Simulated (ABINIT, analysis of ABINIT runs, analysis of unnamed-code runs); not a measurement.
# Reproducing a measured local vibrational mode: Ga-H pair in Si (ABINIT), part 2 of 2

How near does this set-up come to the measured local vibrational mode? Subject: Ga-H pair in Si. Set-up: PBE, JTH 2.0 PBE, cutoffs x 0.3, 32-site cell, PBE lattice, k: the single point 1/4 1/4 1/4. The model is a cell of 32 host atoms with Ga put on another atom's site and H put in between. The frequencies come from force constants among the defect atom and its neighbours, with the masses of the isotopes named.

ABINIT 10.8.3; PBE, JTH 2.0 PBE, cutoffs x 0.3, 32-site cell, PBE lattice, k: the single point 1/4 1/4 1/4.

So far: Starting point; Relaxation, charge 0.

### 3. Atom Si7 moved by 0.015 A along x

Force constants come from the forces after small displacements. One such run is shown.

This step: ABINIT plane-wave DFT, PBE, JTH 2.0 PBE potentials; single point of a defect supercell.

Contents of run.abi:

```
# Ga-H pair in Si
acell 3*1.0 Angstrom
rprim
    -5.495323348    5.495323348    5.495323348
     5.495323348   -5.495323348    5.495323348
     5.495323348    5.495323348   -5.495323348
natom 33
ntypat 3
znucl 14 31 1
typat 1 1 1 1 1 1 1 1 1 1 2 1 1 1 1 1 1 1 1 1 1 1 1 1 1 1 1 1 1 1 1 1 3
xred
     0.000062855    0.000347042    0.499837776
    -0.009338126    0.243678524    0.243759303
[... 4 atom lines left out ...]
     0.246145986    0.501198918    0.757772296
     0.246001251    0.756318650    0.499963073
[... 2 atom lines left out ...]
     0.557085394    0.499450660    0.499506512
     0.500781180    0.750691165    0.248830705
     0.751775586    0.001565810    0.750872341
[... 2 atom lines left out ...]
     0.751785256    0.750804361    0.001678857
[... 6 atom lines left out ...]
     0.212431302    0.500289139    0.500341806
[... 2 atom lines left out ...]
     0.501816760    0.238848257    0.499789302
     0.501956088    0.499707937    0.238907478
[... 4 atom lines left out ...]
     0.762907833    0.760376628    0.760476780
     0.374957499    0.505264315    0.504439590
pseudos "Si.xml, Ga.xml, H.xml"
ecut 6.9
pawecutdg 40.0
kptopt 0
nkpt 1
kpt 0.25 0.25 0.25
nsym 1
chkprim 0
maxnsym 12000
nband 76
occopt 3
tsmear 0.01 eV
nstep 100
diemac 4.0
tolvrs 1e-9
optforces 1
nbdbuf 2
iomode 3
prtwf 0
prteig 0
prtebands 0
prtden 0
```

Command:

```bash
$ OMP_NUM_THREADS=1 abinit run.abi > run.log
```

Numbers of over 12 decimals in the logs are rounded to 6 here.

The log of the run:

```text
Symmetries : space group P1 (#  1); Bravais aP (primitive triclinic)
================================================================================
 Values of the parameters that define the memory need of the present run
     intxc =       0    ionmov =       0      iscf =      17    lmnmax =      18
     lnmax =       6     mgfft =      45  mpssoang =       3    mqgrid =    4182
     natom =      33  nloc_mem =       2    nspden =       1   nspinor =       1
    nsppol =       1      nsym =       1    n1xccc =       1    ntypat =       3
    occopt =       3   xclevel =       2
-    mband =          76        mffmem =           1         mkmem =           1
       mpw =        3892          nfft =       91125          nkpt =           1
 PAW method is used; the additional fine FFT grid is defined by:
   mgfftf=       108    nfftf =   1259712
================================================================================
  Rough estimation (10% accuracy) of disk space for files :
_ WF disk file :      4.515 Mbytes ; DEN or POT disk file :      9.613 Mbytes.
================================================================================

--------------------------------------------------------------------------------
------------- Echo of variables that govern the present computation ------------
--------------------------------------------------------------------------------
-
- outvars: echo of selected default values
-   iomode0 =  0 , fftalg0 =312 , wfoptalg0 = 10
-
- outvars: echo of global parameters not present in the input file
-  max_nthreads =    1
-
 -outvars: echo values of preprocessed input variables --------
-          iomode           3
            acell      1.8897261259E+00  1.8897261259E+00  1.8897261259E+00 Bohr
              amu      2.80855000E+01  6.97230000E+01  1.00794000E+00
          chkprim           0
           diemac      4.00000000E+00
             ecut      6.90000000E+00 Hartree
-          fftalg         312
              ixc     -101130
              kpt      2.50000000E-01  2.50000000E-01  2.50000000E-01
           kptopt           0
          maxnsym    ***
            natom          33
            nband          76
           nbdbuf           2
            ngfft          45      45      45
          ngfftdg         108     108     108
             nkpt           1
            nstep         100
             nsym           1
           ntypat           3
              occ      2.000000  2.000000  2.000000  2.000000  2.000000  2.000000
                       2.000000  2.000000  2.000000  2.000000  2.000000  2.000000
                       2.000000  2.000000  2.000000  2.000000  2.000000  2.000000
                       2.000000  2.000000  2.000000  2.000000  2.000000  2.000000
                       2.000000  2.000000  2.000000  2.000000  2.000000  2.000000
                       2.000000  2.000000  2.000000  2.000000  2.000000  2.000000
                       2.000000  2.000000  2.000000  2.000000  2.000000  2.000000
                       2.000000  2.000000  2.000000  2.000000  2.000000  2.000000
                       2.000000  2.000000  2.000000  2.000000  2.000000  2.000000
                       2.000000  2.000000  2.000000  2.000000  2.000000  2.000000
                       2.000000  2.000000  2.000000  2.000000  2.000000  2.000000
[...]
0.000000  0.000000  0.000000  0.000000
           occopt           3
        optforces           1
        pawecutdg      4.00000000E+01 Hartree
           prtden           0
        prtebands           0
           prteig           0
            prtwf           0
            rprim     -5.4953233480E+00  5.4953233480E+00  5.4953233480E+00
                       5.4953233480E+00 -5.4953233480E+00  5.4953233480E+00
                       5.4953233480E+00  5.4953233480E+00 -5.4953233480E+00
          spgroup           1
           tolvrs      1.00000000E-09
           tsmear      3.67493222E-04 Hartree
            typat      1  1  1  1  1  1  1  1  1  1  2  1  1  1  1  1  1  1  1  1
                       1  1  1  1  1  1  1  1  1  1  1  1  3
           useylm           1
           xangst      2.7483319001E+00  2.7452085012E+00 -2.7445176841E+00
                       2.7299444932E+00 -5.0872115110E-02 -5.1759928559E-02
                       2.7477726795E+00 -2.7438401052E+00  2.7451123056E+00
                       8.2577423337E+00  3.5298346760E-02  3.4627323817E-02
                      -1.7942780264E-02  2.7538292732E+00 -7.8959773339E-03
                      -1.7234460561E-02 -6.7246326763E-03  2.7524412590E+00
                       5.5658021229E+00  2.7626054585E+00 -5.7301890716E-02
                       5.5518178658E+00 -5.6900369421E-02  2.7606132059E+00
                      -2.7519919338E+00  2.7486521731E+00  2.7482656210E+00
[...]
xcart      5.1935945943E+00  5.1876922258E+00 -5.1863867707E+00
[...]
xred      6.2855000000E-05  3.4704200000E-04  4.9983777600E-01
[...]
znucl       14.00000   31.00000    1.00000

================================================================================

 chkinp: Checking input parameters for consistency.

[...]
frms,max,avg= 4.4121017E-04 3.6425368E-03   4.308E-07 -2.116E-07 -1.793E-07 h/b

 cartesian forces (eV/Angstrom) at end:
[...]
32     -0.00384591    -0.000118879     0.00109051
   33      0.00796752    -0.00144006    -0.00804386
 frms,max,avg= 2.2687939E-02 1.8730677E-01   2.215E-05 -1.088E-05 -9.219E-06 e/A
 length scales=  1.889726125908  1.889726125908  1.889726125908 bohr
              =  1.000000000000  1.000000000000  1.000000000000 angstroms
 Fermi (or HOMO) energy (hartree) =   0.20730   Average Vxc (hartree)=  -0.34247
 Eigenvalues (hartree) for nkpt=   1  k points:
 kpt#   1, nband= 76, wtk=  1.00000, kpt=  0.2500  0.2500  0.2500 (reduced coord)
[...]
0.23759    0.23843    0.23973    0.23986
      occupation numbers for kpt#   1
[...]
2.00000    2.00000    2.00000    2.00000    2.00000    2.00000    2.00000    2.00000
   2.00000    2.00000    2.00000    2.00000    2.00000    2.00000    2.00000    2.00000
   2.00000    2.00000    2.00000    2.00000    2.00000    2.00000    2.00000    2.00000
   2.00000    2.00000    2.00000    2.00000    2.00000    2.00000    2.00000    2.00000
   2.00000    2.00000    2.00000    2.00000    2.00000    0.00000    0.00000    0.00000
   0.00000    0.00000    0.00000    0.00000

iteration_state     : {dtset: 1, }
comment             : Components of total free energy in Hartree
kinetic             :  5.30733978205339E+01
hartree             :  4.66486772273942E+01
xc                  : -7.62218950860098E+01
Ewald energy        : -1.59238112272509E+02
psp_core            :  5.25614038037831E+00
local_psp           : -1.28662160129300E+02
PAW spherical_terms :  5.64707299331655E+01
internal            : -2.02673222126347E+02
'-kT*entropy'       :  2.16189215067479E-15
total_energy        : -2.02673222126347E+02
total_energy_eV     : -5.51501932899754E+03

iteration_state     : {dtset: 1, }
comment             : '"Double-counting" decomposition of free energy'
band_energy         : -4.20162461633769E+00
Ewald energy        : -1.59238112272509E+02
psp_core            :  5.25614038037831E+00
xc_dc               : -6.73925055218826E+01
PAW spherical_terms :  2.29028775332321E+01
internal            : -2.02673224497119E+02
'-kT*entropy'       :  2.16189215067479E-15
total_energy_dc     : -2.02673224497119E+02
total_energy_dc_eV  : -5.51501939350952E+03

iteration_state     : {dtset: 1, }
comment             : 'Components of total free energy, including PAW core contributions'
Total energy        : -1.09351635089295E+04
Total energy DC     : -1.09351635113003E+04
Total energy (eV)   : -2.97560957904438E+05
Total energy DC (eV): -2.97560957968950E+05

 Cartesian components of stress tensor (hartree/bohr^3)
  sigma(1 1)=  4.09365421E-04  sigma(3 2)= -9.42608501E-06
  sigma(2 2)=  4.10232458E-04  sigma(3 1)=  9.27713134E-06
  sigma(3 3)=  4.10154678E-04  sigma(2 1)=  9.44886999E-06

-Cartesian components of stress tensor (GPa)         [Pressure= -1.2060E+01 GPa]
- sigma(1 1)=  1.20439465E+01  sigma(3 2)= -2.77324996E-01
- sigma(2 2)=  1.20694556E+01  sigma(3 1)=  2.72942627E-01
- sigma(3 3)=  1.20671672E+01  sigma(2 1)=  2.77995353E-01

== END DATASET(S) ==============================================================
================================================================================

 -outvars: echo values of variables after computation  --------
-          iomode           3
            acell      1.8897261259E+00  1.8897261259E+00  1.8897261259E+00 Bohr
              amu      2.80855000E+01  6.97230000E+01  1.00794000E+00
          chkprim           0
           diemac      4.00000000E+00
             ecut      6.90000000E+00 Hartree
           etotal     -2.0267322450E+02
            fcart      1.0012395041E-04 -5.5017248362E-05  3.4039224705E-05
[...]
-          fftalg         312
              ixc     -101130
              kpt      2.50000000E-01  2.50000000E-01  2.50000000E-01
           kptopt           0
          maxnsym    ***
            natom          33
            nband          76
           nbdbuf           2
            ngfft          45      45      45
          ngfftdg         108     108     108
             nkpt           1
            nstep         100
             nsym           1
           ntypat           3
              occ      2.000000  2.000000  2.000000  2.000000  2.000000  2.000000
[...]
2.000000  2.000000  2.000000  2.000000  2.000000  2.000000
                       2.000000  2.000000  2.000000  2.000000  2.000000  2.000000
                       2.000000  2.000000  2.000000  2.000000  2.000000  2.000000
                       2.000000  2.000000  2.000000  2.000000  2.000000  2.000000
                       2.000000  2.000000  2.000000  0.000000  0.000000  0.000000
                       0.000000  0.000000  0.000000  0.000000
           occopt           3
        optforces           1
        pawecutdg      4.00000000E+01 Hartree
           prtden           0
        prtebands           0
           prteig           0
            prtwf           0
            rprim     -5.4953233480E+00  5.4953233480E+00  5.4953233480E+00
[...]
spgroup           1
           strten      4.0936542053E-04  4.1023245813E-04  4.1015467816E-04
[...]
tolvrs      1.00000000E-09
           tsmear      3.67493222E-04 Hartree
            typat      1  1  1  1  1  1  1  1  1  1  2  1  1  1  1  1  1  1  1  1
                       1  1  1  1  1  1  1  1  1  1  1  1  3
           useylm           1
           xangst      2.7483319001E+00  2.7452085012E+00 -2.7445176841E+00
[...]
xcart      5.1935945943E+00  5.1876922258E+00 -5.1863867707E+00
[...]
xred      6.2855000000E-05  3.4704200000E-04  4.9983777600E-01
[...]
7.5183355200E-01 -1.8732890000E-03  4.9989985300E-01
                       7.4584069700E-01  2.4815568300E-01  2.4829345300E-01
                       7.5187430700E-01  4.9982200400E-01 -1.8438390000E-03
                       7.6290783300E-01  7.6037662800E-01  7.6047678000E-01
                       3.7495749900E-01  5.0526431500E-01  5.0443959000E-01
            znucl       14.00000   31.00000    1.00000

================================================================================
[key lines of the parts left out:]
pressure_GPa:  -1.2060E+01
```

The run converged, but on settings that a careful run would not use, so its numbers are not the defect's.

### 4. Local vibrational modes

Analysis of the runs above: force constants by central differences of ABINIT plane-wave DFT, PBE, JTH 2.0 PBE potentials forces among the atoms nearest to a defect, the others at rest.

The run converged, but on settings that a careful run would not use, so its numbers are not the defect's.

### 5. Outcome

This set-up is not sound: cutoffs far under the files' need. For the record: Si-H stretch, 1H: computed 2142 cm⁻¹, measured 2171 cm⁻¹; 29 cm⁻¹ (1 %) below the measurement.

[Logs are printed without paths, hosts, clocks, repeated set-up lines and the standing remarks that a program may print on its own settings, such as how far it seeks lower states.]

[Hosts, paths, dates, database ids (printed as entryN), source tags and the programs' standing remarks are cut or masked in the printed files.]

[For some hosts the program warned that the k-mesh of the response run may be too coarse for force constants and the static dielectric constant; such warnings are not shown here.]
